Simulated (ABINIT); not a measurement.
# Li2O (Fm-3m): Bethe-Salpeter spectra with ABINIT, part 3 of 4

How far does the k mesh set the exciton binding of Li2O (Fm-3m)?

ABINIT 10.8.3; LDA and many-body steps on it, plane waves. Known limits of the many-body steps: not at the basis limit; bindings not settled in the k mesh.

So far. Step 7 (Model screening): The lowest state lies at 6.857 eV, 0.975 eV under the direct gap. Step 8 (Empty states on the mesh, 8×8×8 mesh, 18 bands): On this mesh the gap is 4.840 eV.

## Step 9: k mesh (8×8×8)

This step: Bethe-Salpeter equation on LDA with a scissors shift, plane waves, norm-conserving pseudopotentials.

The input, run.abi:

```
acell 3*1.0 Angstrom
rprim 
  -0.000000000000 2.305000000000 2.305000000000
  2.305000000000 0.000000000000 2.305000000000
  2.305000000000 2.305000000000 -0.000000000000
ntypat 2
znucl 3 8
natom 3
typat 1 1 2
xred 
  0.250000000000 0.250000000000 0.250000000000
  0.750000000000 0.750000000000 0.750000000000
  0.000000000000 0.000000000000 0.000000000000
pp_dirpath "pseudos"
pseudos "Li.upf, O.upf"
ecut 36
ngkpt 8 8 8
nshiftk 1
shiftk 0 0 0
kptopt 1
chksymbreak 0
istwfk *1
occopt 1
irdwfk 1
optdriver 99
bs_calctype 1
mbpt_sciss 2.525 eV
bs_loband 4
nband 7
bs_exchange_term 1
bs_coulomb_term 21
bs_coupling 0
bs_algorithm 1
bs_freq_mesh 0 11 0.1 eV
zcut 0.1 eV
ecuteps 3
ecutwfn 18
inclvkb 2
mdf_epsinf 2.91
irdden 1
indata_prefix "in"
outdata_prefix "out"
tmpdata_prefix "tmp"
```

The run is started by

```bash
OMP_NUM_THREADS=1 mpirun -n 4 abinit run.abi > log
```

Numbers of over 12 decimals in the logs are rounded to 6 here.

Output:

```text
.Version 10.8.3 of ABINIT. v10.8.2 released Aug 2026.

 Symmetries : space group Fm -3 m (#225); Bravais cF (face-center cubic)
[... echo of the input left out ...]
== DATASET  1 ==================================================================
-   mpi_nproc: 4, omp_nthreads: 1 (-1 if OMP is not activated)

--- !DatasetInfo
iteration_state: {dtset: 1, }
dimensions: {natom: 3, nkpt: 29, mband: 7, nsppol: 1, nspinor: 1, nspden: 1, mpw: 620, }
cutoff_energies: {ecut:  18.0, pawecutdg:  -1.0, }
electrons: {nelect:   1.20000000E+01, charge:   0.00000000E+00, occopt:   1.00000000E+00, tsmear:   1.00000000E-02, }

 Exciton: Calculation of dielectric properties by solving the Bethe-Salpeter equation
 in frequency domain and reciprocal space on a transitions basis set.
 Based on a program developed by L. Reining, V. Olevano, F. Sottile,
 S. Albrecht, and G. Onida. Incorporated in ABINIT by M. Giantomassi.

.Using double precision arithmetic ; gwpc =  8

[... cell and pseudopotentials left out ...]
--------------------------------------------------------------------------------

 ==== K-mesh for the wavefunctions ====
 Number of points in the irreducible wedge :    29
[... list of points left out ...]
 Together with 48 symmetry operations and time-reversal symmetry
 yields   512 points in the full Brillouin Zone.

 ==== Q-mesh for the screening function ====
 Number of points in the irreducible wedge :    29
[... list of points left out ...]
 Together with 48 symmetry operations and time-reversal symmetry
 yields   512 points in the full Brillouin Zone.

 vcoul_init : cutoff-mode = AUXILIARY_FUNCTION
 q-points for optical limit:   1
     1)      0.000010    0.000020    0.000030
 setmesh: FFT mesh size selected  =    18x   18x   18
[...]
average of density, n =  0.072507
 r_s =    1.4877
 omega_plasma =   25.9745 [eV]

. Writing resonant excitonic Hamiltonian on file out_BSR; file size=   0.02 [Gb].
 Direct diagonalization of the resonant excitonic Hamiltonian, Matrix size= 1536
. Using LAPACK sequential version.
 Excitonic eigenvalues in eV up to n=   32
   6.95563   6.95764   6.95815   7.38792   7.38893   7.38930   7.58295   7.58421
   7.58507   7.59516   7.59546   7.68790   7.68797   7.68915   7.73837   7.73837
   7.73839   7.73968   7.73968   7.86493   7.86718   7.86754   7.88626   7.88632
   7.88795   7.91297   7.91503   7.91538   7.92198   7.92305   7.92341   7.98765

 First excitonic eigenvalue=    6.96 [eV]
 Last  excitonic eigenvalue=   13.93 [eV]

 GW  direct gap       7.83  0.00 [eV]
 EXC direct gap       6.96  0.00 [eV]
 EXC binding energy   0.88  0.00 [eV]

 Excitonic eigenvalues up to the GW energy gap [eV]
  1 (  6.96  0.00)
  2 (  6.96  0.00)
  3 (  6.96  0.00)
[...]
18 (  7.74  0.00)
 19 (  7.74  0.00)

 Macroscopic dielectric function:
 omega [eV] <KS_RPA_nlf>  <GW_RPA_nlf>  <BSE>
   0.0000   2.0564   0.0000   1.7871   0.0000   1.9427   0.0000
   0.1000   2.0566   0.0004   1.7872   0.0002   1.9428   0.0003
   0.2000   2.0572   0.0008   1.7874   0.0003   1.9432   0.0006
[...]
0.8000   2.0692   0.0033   1.7923   0.0013   1.9519   0.0023
   0.9000   2.0727   0.0037   1.7937   0.0015   1.9544   0.0026

 Writing KS-RPA macroscopic dielectric function without local fields to file: out_RPA_NLF_MDF
 Writing GW-RPA macroscopic dielectric function without local fields to file: out_GW_NLF_MDF
 Writing EXC Macroscopic dielectric function to file: out_EXC_MDF

== END DATASET(S) ==============================================================
================================================================================

 -outvars: echo values of variables after computation  --------
           etotal      0.0000000000E+00
            nband           7
             nkpt          29
          spgroup         225
 [... the other variables as echoed above ...]

 Calculation completed.
```

Run time: 49 s. Hardware: 4 MPI ranks of Arm Neoverse V1, shared host; peak memory 0.37 GiB; 3.2 min of CPU time.

This step gave:

| Item | Value |
| --- | --- |
| direct gap of the transition levels | 7.832 eV |
| transitions in the window | 1536 |
| first strong exciton (over a fiftieth of the strongest listed) | 6.956 eV |
| lowest state | 6.956 eV |
| binding of the lowest state below the direct gap | 0.8763 eV |
| Coulomb term of one mesh cell | 0.6039 eV |

The binding is 1.5 times the screened Coulomb term of one mesh cell (0.60 eV), so it is not shown settled.

The lowest state lies at 6.956 eV, 0.876 eV under the direct gap.

The window of bands is narrower than in the first exciton run, so this row is not like for like with it.

## Step 10: Empty states on the mesh, 10×10×10 mesh, 18 bands

This step: DFT, LDA, plane waves, norm-conserving pseudopotentials.

run.abi: that of step 9 with these lines changed.

```diff
@@ -16,3 +16,3 @@
 ecut 36
-ngkpt 8 8 8
+ngkpt 10 10 10
 nshiftk 1
@@ -21,21 +21,10 @@
 chksymbreak 0
+iscf -2
+irdden 1
 istwfk *1
-occopt 1
-irdwfk 1
-optdriver 99
-bs_calctype 1
-mbpt_sciss 2.525 eV
-bs_loband 4
-nband 7
-bs_exchange_term 1
-bs_coulomb_term 21
-bs_coupling 0
-bs_algorithm 1
-bs_freq_mesh 0 11 0.1 eV
-zcut 0.1 eV
-ecuteps 3
-ecutwfn 18
-inclvkb 2
-mdf_epsinf 2.91
-irdden 1
+nband 18
+nbdbuf 4
+tolwfr 1e-09
+nstep 60
+prtvol 0
 indata_prefix "in"
```

Output:

```text
.Version 10.8.3 of ABINIT. v10.8.2 released Aug 2026.

 Symmetries : space group Fm -3 m (#225); Bravais cF (face-center cubic)
[... echo of the input left out ...]
== DATASET  1 ==================================================================
-   mpi_nproc: 4, omp_nthreads: 1 (-1 if OMP is not activated)

--- !DatasetInfo
iteration_state: {dtset: 1, }
dimensions: {natom: 3, nkpt: 47, mband: 18, nsppol: 1, nspinor: 1, nspden: 1, mpw: 1724, }
cutoff_energies: {ecut:  36.0, pawecutdg:  -1.0, }
[...]
-1.51679   -1.50300   -0.53255    0.02115    0.02115    0.02115    0.21616    0.44960
   0.44960    0.44960    0.71287    0.71287    0.71287    0.80282    0.80282    1.03605
   1.03605    1.03703
 prteigrs : prtvol=0 or 1, do not print more k-points.

== END DATASET(S) ==============================================================
================================================================================

 -outvars: echo values of variables after computation  --------
            nband          18
             nkpt          47
          spgroup         225
 [... the other variables as echoed above ...]

 Calculation completed.
```

Wall time 6.3 s (4 MPI ranks); peak memory 0.25 GiB.

This step gave:

```yaml
gap: 4.840 eV
k_of_the_valence_top: 0, 0, 0
k_of_the_conduction_bottom: 0.5, 0.5, 0
least_direct_gap: 5.306 eV
k_points_computed: 47
lowest_point_of_the_top_converged_band_above_the_valence_top: 21.27 eV
```

On this mesh the gap is 4.840 eV.

## Step 11: k mesh (10×10×10)

This step: Bethe-Salpeter equation on LDA with a scissors shift, plane waves, norm-conserving pseudopotentials.

run.abi: that of step 10 with these lines changed.

```diff
@@ -21,10 +21,21 @@
 chksymbreak 0
-iscf -2
+istwfk *1
+occopt 1
+irdwfk 1
+optdriver 99
+bs_calctype 1
+mbpt_sciss 2.525 eV
+bs_loband 4
+nband 7
+bs_exchange_term 1
+bs_coulomb_term 21
+bs_coupling 0
+bs_algorithm 1
+bs_freq_mesh 0 11 0.1 eV
+zcut 0.1 eV
+ecuteps 3
+ecutwfn 18
+inclvkb 2
+mdf_epsinf 2.91
 irdden 1
-istwfk *1
-nband 18
-nbdbuf 4
-tolwfr 1e-09
-nstep 60
-prtvol 0
 indata_prefix "in"
```

Output:

```text
.Version 10.8.3 of ABINIT. v10.8.2 released Aug 2026.

 Symmetries : space group Fm -3 m (#225); Bravais cF (face-center cubic)
[... echo of the input left out ...]
== DATASET  1 ==================================================================
-   mpi_nproc: 4, omp_nthreads: 1 (-1 if OMP is not activated)

--- !DatasetInfo
iteration_state: {dtset: 1, }
dimensions: {natom: 3, nkpt: 47, mband: 7, nsppol: 1, nspinor: 1, nspden: 1, mpw: 620, }
cutoff_energies: {ecut:  18.0, pawecutdg:  -1.0, }
[...]
Writing KS-RPA macroscopic dielectric function without local fields to file: out_RPA_NLF_MDF
 Writing GW-RPA macroscopic dielectric function without local fields to file: out_GW_NLF_MDF
 Writing EXC Macroscopic dielectric function to file: out_EXC_MDF

== END DATASET(S) ==============================================================
================================================================================

 -outvars: echo values of variables after computation  --------
           etotal      0.0000000000E+00
            nband           7
             nkpt          47
          spgroup         225
 [... the other variables as echoed above ...]

 Calculation completed.
```

Wall time 3.9 min (4 MPI ranks); peak memory 0.56 GiB.

This step gave:

| Property | Result |
| --- | --- |
| direct gap of the transition levels | 7.832 eV |
| transitions in the window | 3000 |
| first strong exciton (over a fiftieth of the strongest listed) | 6.981 eV |
| lowest state | 6.981 eV |
| binding of the lowest state below the direct gap | 0.8510 eV |
| Coulomb term of one mesh cell | 0.4831 eV |

The binding is 1.8 times the screened Coulomb term of one mesh cell (0.48 eV), so it is not shown settled.

The lowest state lies at 6.981 eV, 0.851 eV under the direct gap.

The ε₂ has structure finer than the step of the table below, so its rows give means over 0.25 eV, whole bins alone (the curve runs from 0 to 10.9 eV). Peaks (eV: height): BSE 7.000: 9.03, 8.100: 4.79; no electron-hole interaction 9.600: 5.37, 10.100: 4.76, 10.800: 4.73; Kohn-Sham, no shift 6.900: 5.45, 7.500: 4.65, 8.300: 4.56.

Mean over the three Cartesian directions of q; broadening 0.1 eV; transition window only. Limits: finite bands, cutoff and mesh; exciton not shown settled in the k mesh. Table of ε₂ by photon energy; means over each step:

```
photon energy (eV)      BSE  no electron-hole interaction  Kohn-Sham, no shift
              0.25   7.3e-4                        4.0e-4                0.001
              0.50  0.00140                        8.0e-4                0.002
              0.75  0.00215                       0.00122              0.00305
              1.00  0.00291                       0.00163              0.00413
              1.25  0.00374                       0.00210              0.00530
              1.50  0.00458                       0.00253              0.00653
              1.75  0.00550                       0.00300              0.00792
              2.00  0.00650                       0.00350              0.00940
              2.25  0.00759                       0.00405               0.0111
              2.50  0.00881                       0.00463               0.0130
              2.75   0.0102                       0.00525               0.0153
              3.00   0.0117                       0.00590               0.0179
              3.25   0.0135                       0.00665               0.0210
              3.50   0.0156                       0.00747               0.0249
              3.75   0.0181                       0.00835               0.0298
              4.00   0.0211                       0.00938               0.0360
              4.25   0.0249                        0.0106               0.0444
              4.50   0.0295                        0.0118               0.0565
              4.75   0.0355                        0.0133               0.0754
              5.00   0.0436                        0.0151                0.115
              5.25   0.0546                        0.0171                0.238
              5.50   0.0709                        0.0196                0.545
              5.75   0.0962                        0.0226                0.957
              6.00    0.141                        0.0263                 1.08
              6.25    0.233                        0.0309                 1.96
              6.50    0.500                        0.0368                 2.99
              6.75     2.11                        0.0449                 4.17
              7.00     6.24                        0.0564                 5.19
              7.25     2.22                        0.0744                 4.12
              7.50     1.80                         0.110                 4.45
              7.75     2.44                         0.223                 3.73
              8.00     4.03                         0.493                 3.74
              8.25     4.07                         0.938                 4.31
              8.50     2.65                          1.06                 3.77
              8.75     2.21                          1.83                 2.68
              9.00     2.42                          2.90                 2.16
              9.25     2.46                          4.01                0.945
              9.50     2.77                          5.20                0.384
              9.75     2.66                          4.19                0.277
             10.00     2.26                          4.45                0.209
             10.25     2.72                          3.79                0.140
             10.50     1.91                          3.73               0.0805
             10.75    0.963                          4.29               0.0630
```

The window of bands is narrower than in the first exciton run, so this row is not like for like with it.

## Step 12: Empty states on the mesh, 12×12×12 mesh, 18 bands

This step: DFT, LDA, plane waves, norm-conserving pseudopotentials.

run.abi: that of step 11 with these lines changed.

```diff
@@ -16,3 +16,3 @@
 ecut 36
-ngkpt 10 10 10
+ngkpt 12 12 12
 nshiftk 1
@@ -21,21 +21,10 @@
 chksymbreak 0
+iscf -2
+irdden 1
 istwfk *1
-occopt 1
-irdwfk 1
-optdriver 99
-bs_calctype 1
-mbpt_sciss 2.525 eV
-bs_loband 4
-nband 7
-bs_exchange_term 1
-bs_coulomb_term 21
-bs_coupling 0
-bs_algorithm 1
-bs_freq_mesh 0 11 0.1 eV
-zcut 0.1 eV
-ecuteps 3
-ecutwfn 18
-inclvkb 2
-mdf_epsinf 2.91
-irdden 1
+nband 18
+nbdbuf 4
+tolwfr 1e-09
+nstep 60
+prtvol 0
 indata_prefix "in"
```

Output:

```text
.Version 10.8.3 of ABINIT. v10.8.2 released Aug 2026.

 Symmetries : space group Fm -3 m (#225); Bravais cF (face-center cubic)
[... echo of the input left out ...]
== DATASET  1 ==================================================================
-   mpi_nproc: 4, omp_nthreads: 1 (-1 if OMP is not activated)

--- !DatasetInfo
iteration_state: {dtset: 1, }
dimensions: {natom: 3, nkpt: 72, mband: 18, nsppol: 1, nspinor: 1, nspden: 1, mpw: 1731, }
cutoff_energies: {ecut:  36.0, pawecutdg:  -1.0, }
[...]
-1.51679   -1.50300   -0.53255    0.02115    0.02115    0.02115    0.21616    0.44960
   0.44960    0.44960    0.71287    0.71287    0.71287    0.80282    0.80282    1.03605
   1.03605    1.03703
 prteigrs : prtvol=0 or 1, do not print more k-points.

== END DATASET(S) ==============================================================
================================================================================

 -outvars: echo values of variables after computation  --------
            nband          18
             nkpt          72
          spgroup         225
 [... the other variables as echoed above ...]

 Calculation completed.
```

Run time: 8.5 s. Hardware: 4 MPI ranks; peak memory 0.27 GiB.

Numbers from this step:

| Quantity | Value |
| --- | --- |
| gap | 4.840 eV |
| k of the valence top | 0, 0, 0 |
| k of the conduction bottom | 0.5, 0.5, 0 |
| least direct gap | 5.306 eV |
| k points computed | 72 |
| lowest point of the top converged band, above the valence top | 21.27 eV |

On this mesh the gap is 4.840 eV.

## Step 13: k mesh (12×12×12)

This step: Bethe-Salpeter equation on LDA with a scissors shift, plane waves, norm-conserving pseudopotentials.

run.abi: that of step 12 with these lines changed.

```diff
@@ -21,10 +21,21 @@
 chksymbreak 0
-iscf -2
+istwfk *1
+occopt 1
+irdwfk 1
+optdriver 99
+bs_calctype 1
+mbpt_sciss 2.525 eV
+bs_loband 4
+nband 7
+bs_exchange_term 1
+bs_coulomb_term 21
+bs_coupling 0
+bs_algorithm 1
+bs_freq_mesh 0 11 0.1 eV
+zcut 0.1 eV
+ecuteps 3
+ecutwfn 18
+inclvkb 2
+mdf_epsinf 2.91
 irdden 1
-istwfk *1
-nband 18
-nbdbuf 4
-tolwfr 1e-09
-nstep 60
-prtvol 0
 indata_prefix "in"
```

Output:

```text
.Version 10.8.3 of ABINIT. v10.8.2 released Aug 2026.

 Symmetries : space group Fm -3 m (#225); Bravais cF (face-center cubic)
[... echo of the input left out ...]
== DATASET  1 ==================================================================
-   mpi_nproc: 4, omp_nthreads: 1 (-1 if OMP is not activated)

--- !DatasetInfo
iteration_state: {dtset: 1, }
dimensions: {natom: 3, nkpt: 72, mband: 7, nsppol: 1, nspinor: 1, nspden: 1, mpw: 620, }
cutoff_energies: {ecut:  18.0, pawecutdg:  -1.0, }
[...]
Writing KS-RPA macroscopic dielectric function without local fields to file: out_RPA_NLF_MDF
 Writing GW-RPA macroscopic dielectric function without local fields to file: out_GW_NLF_MDF
 Writing EXC Macroscopic dielectric function to file: out_EXC_MDF

== END DATASET(S) ==============================================================
================================================================================

 -outvars: echo values of variables after computation  --------
           etotal      0.0000000000E+00
            nband           7
             nkpt          72
          spgroup         225
 [... the other variables as echoed above ...]

 Calculation completed.
```

The job ended after 15 min (4 MPI ranks; peak memory 0.9 GiB).

Numbers from this step:

```
direct gap of the transition levels                            : 7.832 eV
transitions in the window                                      : 5184
first strong exciton (over a fiftieth of the strongest listed) : 6.988 eV
lowest state                                                   : 6.988 eV
binding of the lowest state below the direct gap               : 0.8437 eV
Coulomb term of one mesh cell                                  : 0.4026 eV
```

The lowest state lies at 6.988 eV, 0.844 eV under the direct gap.

The window of bands is narrower than in the first exciton run, so this row is not like for like with it.

## Step 14: Triplet (no exchange term)

run.abi: that of step 13 with these lines changed.

```diff
@@ -16,3 +16,3 @@
 ecut 36
-ngkpt 12 12 12
+ngkpt 6 6 6
 nshiftk 1
@@ -28,5 +28,5 @@
 bs_loband 4
-nband 7
-bs_exchange_term 1
-bs_coulomb_term 21
+nband 8
+bs_exchange_term 0
+bs_coulomb_term 11
 bs_coupling 0
@@ -38,4 +38,3 @@
 inclvkb 2
-mdf_epsinf 2.91
-irdden 1
+irdscr 1
 indata_prefix "in"
```

Output:

```text
.Version 10.8.3 of ABINIT. v10.8.2 released Aug 2026.

 Symmetries : space group Fm -3 m (#225); Bravais cF (face-center cubic)
[... echo of the input left out ...]
== DATASET  1 ==================================================================
-   mpi_nproc: 4, omp_nthreads: 1 (-1 if OMP is not activated)

--- !DatasetInfo
iteration_state: {dtset: 1, }
dimensions: {natom: 3, nkpt: 16, mband: 8, nsppol: 1, nspinor: 1, nspden: 1, mpw: 620, }
cutoff_energies: {ecut:  18.0, pawecutdg:  -1.0, }
[...]
Writing KS-RPA macroscopic dielectric function without local fields to file: out_RPA_NLF_MDF
 Writing GW-RPA macroscopic dielectric function without local fields to file: out_GW_NLF_MDF
 Writing EXC Macroscopic dielectric function to file: out_EXC_MDF

== END DATASET(S) ==============================================================
================================================================================

 -outvars: echo values of variables after computation  --------
           etotal      0.0000000000E+00
            nband           8
             nkpt          16
          spgroup         225
 [... the other variables as echoed above ...]

 Calculation completed.
```

It took 33 s on 4 MPI ranks; peak memory 0.3 GiB.

The lowest triplet lies at 6.683 eV; without spin-orbit coupling triplets are dark, so no spectrum is read.

(Continued in part 4 of 4.)

[Paths, hosts, dates, memory and timing lines, banners, echoed tables and standing remarks are left out of the program output.]

[Logs are printed without paths, hosts, clocks, repeated set-up lines and the standing remarks that a program may print on its own settings, such as how far it seeks lower states.]

[Runs of the session that timed out or met a known fault of the program may be left out.]

[Hosts, paths, dates, database ids (printed as entryN), source tags and the programs' standing remarks are cut or masked in the printed files.]

[G0W0 gaps are taken among the corrected bands and points alone; a level outside them can change the order at an edge.]

[Where the unnamed code stands beside ABINIT at settings called matched, ABINIT's density can come from a denser mesh and the files from another edition; pairs whose starting gaps differed by over 0.03 eV were left out, so agreement reads better than it is.]
